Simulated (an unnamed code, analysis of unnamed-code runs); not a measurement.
# V_O (F centre) in MgO (Fm-3m), charge +1, part 2 of 2

Wanted: the geometry of V_O (F centre) at charge +1 in MgO (Fm-3m), and the states that it brings. We take a cell of 64 host atoms with 1 O taken out.

unnamed code; plane-wave PAW DFT, PBEsol; relaxation and single points of a defect supercell at fixed charge in a uniform background.

So far: The starting structure; Relaxation, PBEsol.

## 3. Single point

Level of this step: plane-wave PAW DFT, PBEsol; single point of a charged defect supercell on the structure relaxed with PBEsol (unnamed code).

This run also reports how far each state near the gap is spread, and the spin density at the nuclei.

The input, qp1_M1.point/input.yaml:

```yaml
crystal:
  checkpoint: "../qp1_M1.relax_smeared.run"
  host: checkpoint
total_charge: 1
basis:
  ecutwfc: 420
  xc_grid: 2
hamiltonian:
  xc: pbesol
kpoints:
  mp_grid: { grid: [1, 1, 1] }
magnetization:
  spin_polarized: true
  initial_magnetization: 1
  spin_locking: { lock_magnetization: hard }
scf:
  occupations: { method: fermi_dirac, width: 0.01 }
  max_iter: 80
output:
  forces: true
  eigenvalues: true
  charged_corrections:
    epsilon: 3.25
    static_epsilon: 10.37
    defect_position: [0.25, 0.5, 0.5]
  eigenstates: { localisation: true }
  populations: true
  efg: {}
  band_densities: [{ bands: [v1, v1] }, { bands: [c1, c1] }]
  write_density: true
  write_potential: true
  volumetric_format: npy
checkpoint:
  read: "../qp1_M1.relax_smeared.run"
  write: "../qp1_M1.point.run"
  compress: false
  write_wavefunctions: false
  write_every: 100000
```

On the command line:

```
> dft run input.yaml --threads 4 --pin off --max-ram 14131MiB --backend cpu --events-out ev --progress --plain --runs-dir out
```

Numbers of over 12 decimals in the logs are rounded to 6 here.

Log:

```text
[...]
Warning: the atoms were moved onto the symmetric positions of the space group found under crystal.symmetry.tolerance 1.0e-5 (fractional; [...]
Warning: checkpoint.read: the run can stay near the saved state's solution: 44 site(s) moved relative to the saved geometry (max |Δs| = 2.518e-6 fractional); [...]
crystal.checkpoint: the structure is that of <dir>, a `relax` run, at its step 5: its result, under pbesol at a charge of 1 e; 63 atoms read, 0 with a starting moment; crystal.structure_sha256 for this input is
[...]
Crystal: 63 atoms, lattice volume = 598.823 Å³
Basis set: ecut = 420 eV, 11753 PW (Γ), exchange–correlation on 120×120×120 points (8 copies of the dense FFT grid, shifted against one another)
Bands: 316, of which v1, the nominal top of the filled ones, is band 253 counted from 1 (252 counted from 0)
Symmetry: 48 space group operations
[...]
k-points: 1
[...]
Starting moments: Σ|m| = 1 μB on 63 of 63 sites; this step starts from the density that it was given
[...]
iter 1 solved again at ethr=1.69e-8 eV; its pass at ethr=3.10e-3 eV (dr2=8.52e-5 eV) is discarded
[...]
SCF iter   2: F=-78673.040683 eV  HF=-78673.040683 eV  |F-HF|=1.41e-9  |Δ(HF+E_count)|=   1.30e-5  Δρ=4.27e-7 (↑3.56e-7 ↓4.27e-7)  dr2=2.75e-9  dr2_m=4.77e-11  M=1.000 μB ∫|m|=1.041 μB  ethr=2.10e-12  ⟨swp⟩=12.0  Hψ=4094  notcnv=0
SCF 1 converged in 2 iterations: F = -78673.040683 eV  dr2 = 2.75e-9
[...]
SCF converged after 2 iterations
Magnetization: 1.0000 μB (253.0000 up, 252.0000 down)
Absolute magnetization: 1.0408 μB (∫|ρ↑−ρ↓|, with the PAW one-centre terms)
[...]
Per-site moments (μB) at R_I (Å): [(0.000296862, 0.866918), (6.68186184374469e-5, 0.868994), (0.00119612, 0.863688), [... 60 left out ...]
Free energy (F): -78673.040683 eV
[...]
Internal energy: -78673.040683 eV  (E = F + TS)
E sigma→0 (E₀):  -78673.040683 eV
Fermi energy:    10.265734 (↑ 11.300629, ↓ 9.376611) eV
[...]
--- Forces (eV/Å), atoms counted from 1 ---
  atom   1  Mg    -0.00001831    -0.00000000    -0.00000000
  atom   2  Mg    -0.00011534    -0.00011534    -0.00011534
  [... 9 atoms left out ...]
  atom  12  Mg     0.00000000     0.00070477    -0.00000000
  [... 6 atoms left out ...]
  atom  19  Mg     0.00000000     0.00000000     0.00070477
  [... 4 atoms left out ...]
  atom  24  O      0.00000000    -0.00031912     0.00031912
  atom  25  Mg     0.00070477    -0.00000000     0.00000000
  [... 1 atom left out ...]
  atom  27  Mg     0.00000000     0.00000000    -0.00070477
  atom  28  Mg     0.00000000    -0.00070477     0.00000000
  atom  29  O      0.00031912     0.00000000    -0.00031912
  atom  30  O      0.00031912    -0.00031912     0.00000000
  atom  31  O      0.00000000    -0.00031912    -0.00031912
  [... 24 atoms left out ...]
  atom  56  Mg    -0.00070477     0.00000000    -0.00000000
  [... 7 atoms left out ...]
  max |Σ_I F_I| component: 1.19e-18 eV/Å
--- PAW observables at the nuclei: V_zz in 10²¹ V/m², potentials from the cell's mean, atoms counted from 1 ---
  [... 22 lines on atoms farther from the defect left out ...]
  atom  12  Mg V_zz =    +1.178989   η = 0.0000   by run symmetry: allowed
            electrostatic potential = -1104.194984 V   contact ρ = 7762.457196 e/Å³   contact ρ_s (e/Å³): all electrons +0.342463, valence +0.338315
  [... 12 lines on atoms farther from the defect left out ...]
  atom  19  Mg V_zz =    +1.178989   η = 0.0000   by run symmetry: allowed
[...]
atom  24  O  V_zz =    +1.139801   η = 0.4935   by run symmetry: allowed
[...]
atom  25  Mg V_zz =    +1.178989   η = 0.0000   by run symmetry: allowed
[...]
atom  27  Mg V_zz =    +1.178989   η = 0.0000   by run symmetry: allowed
[...]
atom  28  Mg V_zz =    +1.178989   η = 0.0000   by run symmetry: allowed
[...]
atom  29  O  V_zz =    +1.139801   η = 0.4935   by run symmetry: allowed
[...]
atom  30  O  V_zz =    +1.139801   η = 0.4935   by run symmetry: allowed
[...]
atom  31  O  V_zz =    +1.139801   η = 0.4935   by run symmetry: allowed
[...]
atom  56  Mg V_zz =    +1.178989   η = 0.0000   by run symmetry: allowed
[...]
--- Charged-cell corrections in eV (Makov–Payne, q = +1.000 e, ε = 3.250 of the electrons, 10.370 with the ions) ---
[...]
E_corr1          = +0.745722  (monopole, q²α_M/2εL)
  F Makov-Payne    = n/a  (the rows are of the electrons' constant alone; dft place-levels tells what screens the charge)
[...]
--- Band table (eV) ---
[...]
--- Löwdin populations: 63 sites ---
  site symbol       q [e]    m [muB]
     0     Mg      8.4722     0.0028
     1     Mg      8.4704     0.0002
  [... 9 atoms left out ...]
    11     Mg      8.5370     0.0722
  [... 6 atoms left out ...]
    18     Mg      8.5370     0.0722
  [... 4 atoms left out ...]
    23      O      7.3696     0.0166
    24     Mg      8.5370     0.0722
  [... 1 atom left out ...]
    26     Mg      8.5370     0.0722
    27     Mg      8.5370     0.0722
    28      O      7.3696     0.0166
    29      O      7.3696     0.0166
    30      O      7.3696     0.0166
  [... 24 atoms left out ...]
    55     Mg      8.5370     0.0722
  [... 7 atoms left out ...]
  spilling = 0.009883 (of n_electrons = 505.000000)
--- Band densities, each state counted as filled ---
  window                                       electrons  max residual (eV)  cut levels
  bands: [v1, v1]                    1.000000 + 1.000000             2.6e-5           0
  bands: [c1, c1]                    1.000000 + 1.000000             6.5e-5           0
```

Wall time 12 s (4 threads of Arm Neoverse V1, shared host); peak memory 1.2 GiB; 43 s of CPU time.

States next to the filling edge at the first k-point, on the run's own zero (eigenstates.tsv). The participation number counts the atoms that a state is spread over, of 63; bands count from 0.

| spin | band | energy (eV) | occupation | participation | largest share on | share |
| --- | --- | --- | --- | --- | --- | --- |
| down | 246 | 7.287 | 1.00 | 18.6 | O6 | 0.09 |
| down | 247 | 7.287 | 1.00 | 20.8 | O22 | 0.08 |
| down | 248 | 7.287 | 1.00 | 17.7 | O47 | 0.09 |
| down | 249 | 7.847 | 1.00 | 33.1 | O38 | 0.04 |
| down | 250 | 7.847 | 1.00 | 33.0 | O38 | 0.04 |
| down | 251 | 7.847 | 1.00 | 33.2 | O38 | 0.04 |
| down | 252 | 10.895 | 0.00 | 17.0 | Mg12 | 0.09 |
| down | 253 | 13.172 | 0.00 | 58.0 | Mg12 | 0.03 |
| down | 254 | 14.973 | 0.00 | 21.6 | Mg25 | 0.09 |
| down | 255 | 14.973 | 0.00 | 21.0 | Mg25 | 0.09 |
| down | 256 | 14.973 | 0.00 | 20.2 | Mg19 | 0.11 |
| up | 247 | 7.283 | 1.00 | 15.4 | O22 | 0.09 |
| up | 248 | 7.283 | 1.00 | 16.4 | O13 | 0.09 |
| up | 249 | 7.840 | 1.00 | 32.9 | O38 | 0.04 |
| up | 250 | 7.840 | 1.00 | 33.0 | O38 | 0.04 |
| up | 251 | 7.840 | 1.00 | 33.0 | O38 | 0.04 |
| up | 252 | 9.636 | 1.00 | 14.4 | Mg12 | 0.10 |
| up | 253 | 12.965 | 0.00 | 62.2 | O38 | 0.02 |
| up | 254 | 14.418 | 0.00 | 13.0 | Mg25 | 0.17 |
| up | 255 | 14.418 | 0.00 | 12.5 | Mg12 | 0.17 |
| up | 256 | 14.418 | 0.00 | 12.5 | Mg19 | 0.17 |
| up | 257 | 15.649 | 0.00 | 59.5 | O13 | 0.02 |

Under PBEsol at the zone centre alone, the highest filled state is spin up, spread over 14 of 63 atoms, and the lowest empty one, 1.26 eV above it, is spin down, spread over 17 of 63 atoms.

Valence electrons by atom (Löwdin), nearest atoms first, with the excess over far atoms of the same element, which can also hold differences between inequivalent host sites (the log counts sites from 0):

```csv
atom,distance from the centre (Å),electrons,excess
Mg28,2.20,8.537,0.066
Mg25,2.20,8.537,0.066
Mg27,2.20,8.537,0.066
Mg19,2.21,8.537,0.066
Mg56,2.21,8.537,0.066
Mg12,2.21,8.537,0.066
O30,2.94,7.370,-0.002
O31,2.94,7.370,-0.002
```

The atoms' spheres hold 0.23 of the 1 μB, none over 0.02 μB.

Contact couplings A = (2/3) μ0 ge μB gN μN ρs / (2S h), for each element's most abundant magnetic isotope:

```
atom  isotope  distance from the centre (Å)  contact spin density (e/Å³)  A (MHz)
  O8      17O                          2.95                        0.223    -20.0
 O14      17O                          2.95                        0.223    -20.0
 O16      17O                          2.95                        0.223    -20.0
 O21      17O                          2.95                        0.223    -20.0
 O24      17O                          2.95                        0.223    -20.0
 O29      17O                          2.94                        0.223    -20.0
 O30      17O                          2.94                        0.223    -20.0
 O31      17O                          2.94                        0.223    -20.0
 O45      17O                          2.96                        0.223    -20.0
 O52      17O                          2.95                        0.223    -20.0
```

Spin density in the ac plane at fractional y = 0.500, through the centre, with atoms of Mg and O within 0.45 Å of it.

Ten even steps from '_' (-0.001 e/Å³) to '@' (0.083 e/Å³), each cell a mean:
```
________________________________________________
________________________________________________
________________________________________________
________________________________________________
________________________________________________
::::________________..::..______________________
==--________________..==::______________________
..______..::::::..____....______________________
______::--++++==--..____________________________
____::--++####**++--..__________________________
__..--++##@@@@%%**==::__________________________
__..--**%%@@@@@@##++::__________________________
__..--**%%@@@@%%##++::__________________________
____::==**%%%%##**--..__________________________
____..::==****++==::____________________________
______..::------::______________________________
--..______......______--::______________________
----________________..==::______________________
______________________________________________..
________________________________________________
________________________________________________
________________________________________________
________________________________________________
________________________________________________
```
Columns run along a (8.4 Å), rows up along c (8.4 Å). Atoms in or near the plane, at fractional coordinates: Mg at (0.00, 0.00), Mg at (0.25, 0.24), O at (0.00, 0.25), O at (0.25, 0.00), Mg at (0.99, 0.50), Mg at (0.25, 0.76), O at (0.00, 0.75), Mg at (0.50, 0.00), Mg at (0.75, 0.25), O at (0.50, 0.25), O at (0.75, 0.00), Mg at (0.51, 0.50), Mg at (0.75, 0.75), O at (0.50, 0.75) and more.

Valence density in the ac plane at fractional y = 0.500, through the centre, with atoms of Mg and O within 0.45 Å of it. It is the smooth field of the valence electrons, not physical close to the nuclei.

Ten steps, logarithmic in the rise over the least value, from '0' (0 e/Å³) to '9' (24 e/Å³), each cell a mean:
```
861136653137861146652137
420124431013420124431013
100011210001100011210001
321002320012321001210012
542127861135542026741135
763149972246753148972146
653127851146652137861136
432002310124431013420124
210000000011210001100011
100000000001110012321001
730000000015761135642137
961000000028983246753169
850000000027972146653158
410000000003430124431014
110000000001110011110001
321000000023321001210013
642115630135642026741135
763138972246753148972146
653138972146652138961136
431014530123431013420023
110001110011110001110001
210013321001210012321001
741135542026751135542126
972146763148972246763148
```
Columns run along a (8.4 Å), rows up along c (8.4 Å). Atoms in or near the plane, at fractional coordinates: Mg at (0.00, 0.00), Mg at (0.25, 0.24), O at (0.00, 0.25), O at (0.25, 0.00), Mg at (0.99, 0.50), Mg at (0.25, 0.76), O at (0.00, 0.75), Mg at (0.50, 0.00), Mg at (0.75, 0.25), O at (0.50, 0.25), O at (0.75, 0.00), Mg at (0.51, 0.50), Mg at (0.75, 0.75), O at (0.50, 0.75) and more.

Electrostatic potential energy in the ac plane at fractional y = 0.500, through the centre, with atoms of Mg and O within 0.45 Å of it. With pseudopotentials it is smooth inside the atoms' cores, unlike the true potential.

Ten even steps from '_' (-68 eV) to '@' (11 eV), each cell a mean:
```
..==%%@@%%====**@@@@##::..==%%@@%%++==**@@@@**::
**##@@@@@@%%##%%@@@@%%##**##@@@@@@%%##@@@@@@%%**
@@@@@@@@@@@@@@@@@@@@@@@@@@@@@@@@@@@@@@@@@@@@@@@@
@@@@@@@@@@####%%@@@@@@@@@@@@@@@@@@%%%%%%@@@@@@@@
++##@@@@##::..==%%@@@@**++##@@@@##==::++%%@@@@**
--++%%@@**____::##@@##==--++@@@@**..__::%%@@##==
--++@@@@##--::++%%@@##====**@@@@##::..==%%@@%%++
##%%@@@@@@####%%@@@@@@####%%@@@@%%##**##@@@@@@%%
@@@@@@@@@@@@@@@@@@@@@@@@@@@@@@@@@@@@@@@@@@@@@@@@
%%@@@@@@@@@@@@@@@@@@@@%%%%%%@@@@@@@@@@@@@@@@@@%%
--**%%@@@@@@@@@@@@@@%%++::==%%@@%%**++##@@@@**--
__==%%@@@@@@@@@@@@@@##::__..##@@##==--++%%%%==__
..++%%@@@@@@@@@@@@@@##--__::##@@%%++==**@@%%++..
**%%@@@@@@@@@@@@@@@@%%##**##%%@@@@%%##%%@@@@%%**
@@@@@@@@@@@@@@@@@@@@@@@@@@@@@@@@@@@@@@@@@@@@@@@@
%%@@@@@@@@%%%%@@@@@@@@@@%%@@@@@@@@%%%%%%@@@@@@@@
++##@@@@%%++==**%%@@%%++++##@@@@##==--**%%@@@@**
--++%%@@**..__--%%@@##==--++@@@@**..__--%%@@##==
==**@@@@**..__--%%@@%%====**@@@@**::__==%%@@%%++
##@@@@@@%%++==**@@@@@@%%##@@@@@@%%##**##@@@@@@%%
@@@@@@@@@@%%%%@@@@@@@@@@@@@@@@@@@@@@@@@@@@@@@@@@
%%%%@@@@@@@@%%@@@@@@@@%%%%%%@@@@@@@@%%@@@@@@@@%%
--**%%@@@@**++##@@@@##==--++%%@@@@**++##@@@@##==
__--%%@@##==--++@@@@**..__::%%@@##==--++@@@@**__
```
Columns run along a (8.4 Å; values clipped at the 3rd and 97th percentile), rows up along c (8.4 Å). Atoms in or near the plane, at fractional coordinates: Mg at (0.00, 0.00), Mg at (0.25, 0.24), O at (0.00, 0.25), O at (0.25, 0.00), Mg at (0.99, 0.50), Mg at (0.25, 0.76), O at (0.00, 0.75), Mg at (0.50, 0.00), Mg at (0.75, 0.25), O at (0.50, 0.25), O at (0.75, 0.00), Mg at (0.51, 0.50), Mg at (0.75, 0.75), O at (0.50, 0.75) and more.

From the caveats of place-levels on the PBEsol run of this state at the zone centre alone, each cut to its opening words:

- charge +1 (1 μB): its only k-point is the zone centre, where a defect's energies can be off by tenths of an eV or more
- charge +1 (1 μB): flagged: stability check not made

## 4. Outcome

```json
{"charge": "+1", "total moment": "1.00 μB, locked in the input", "energy gained in the first finished relaxation of this state as set up": "1.47 eV, from the randomly displaced start", "largest displacement from the ideal sites": "0.10 Å", "atoms nearest to the centre": "Mg 2.20, Mg 2.20, Mg 2.20, Mg 2.21, Mg 2.21, Mg 2.21 Å", "highest filled state at the first k-point": "spin up, spread over 14 of 63 atoms", "lowest empty state at the first k-point": "1.26 eV above it, spin down, spread over 17 of 63 atoms", "largest contact hyperfine coupling": "-20 MHz (17O, O8)"}
```

What this shows: At charge +1 the cell relaxes by 1.47 eV from its start (a figure that depends in part on that start) in its first finished relaxation; after the last one (PBEsol) atoms stand up to 0.10 Å from the ideal sites; at the first k-point the highest filled state is spread over 14 of 63 atoms and the lowest empty one lies 1.26 eV above it. place-levels (PBEsol) holds charge +1 at 1 μB. The energy fell by 1.472 eV from the randomly displaced start; against the sites as typed, Mg12 ends farthest off, by 0.10 Å, once the mean shift is taken out. Against a neutral run at the same places, place-levels reads the difference in charge as narrow (1.43 Å where it is widest against the cell, wide from 1.46 Å); the carrier so read can be that of either run. Keep in mind: sampling at the zone centre alone can move energies of charged and open-shell states by tenths of an eV or more in cells of this size; the images are only 8.4 Å apart; PBEsol makes the gap too small and tends to spread out bound carriers.

[Logs are printed without paths, hosts, clocks, repeated set-up lines and the standing remarks that a program may print on its own settings, such as how far it seeks lower states.]

[Hosts, paths, dates, database ids (printed as entryN), source tags and the programs' standing remarks are cut or masked in the printed files.]

[A defect's name tells the site on which it was built; relaxed atoms can leave that site.]

[For some hosts the program warned that the k-mesh of the response run may be too coarse for force constants and the static dielectric constant; such warnings are not shown here.]
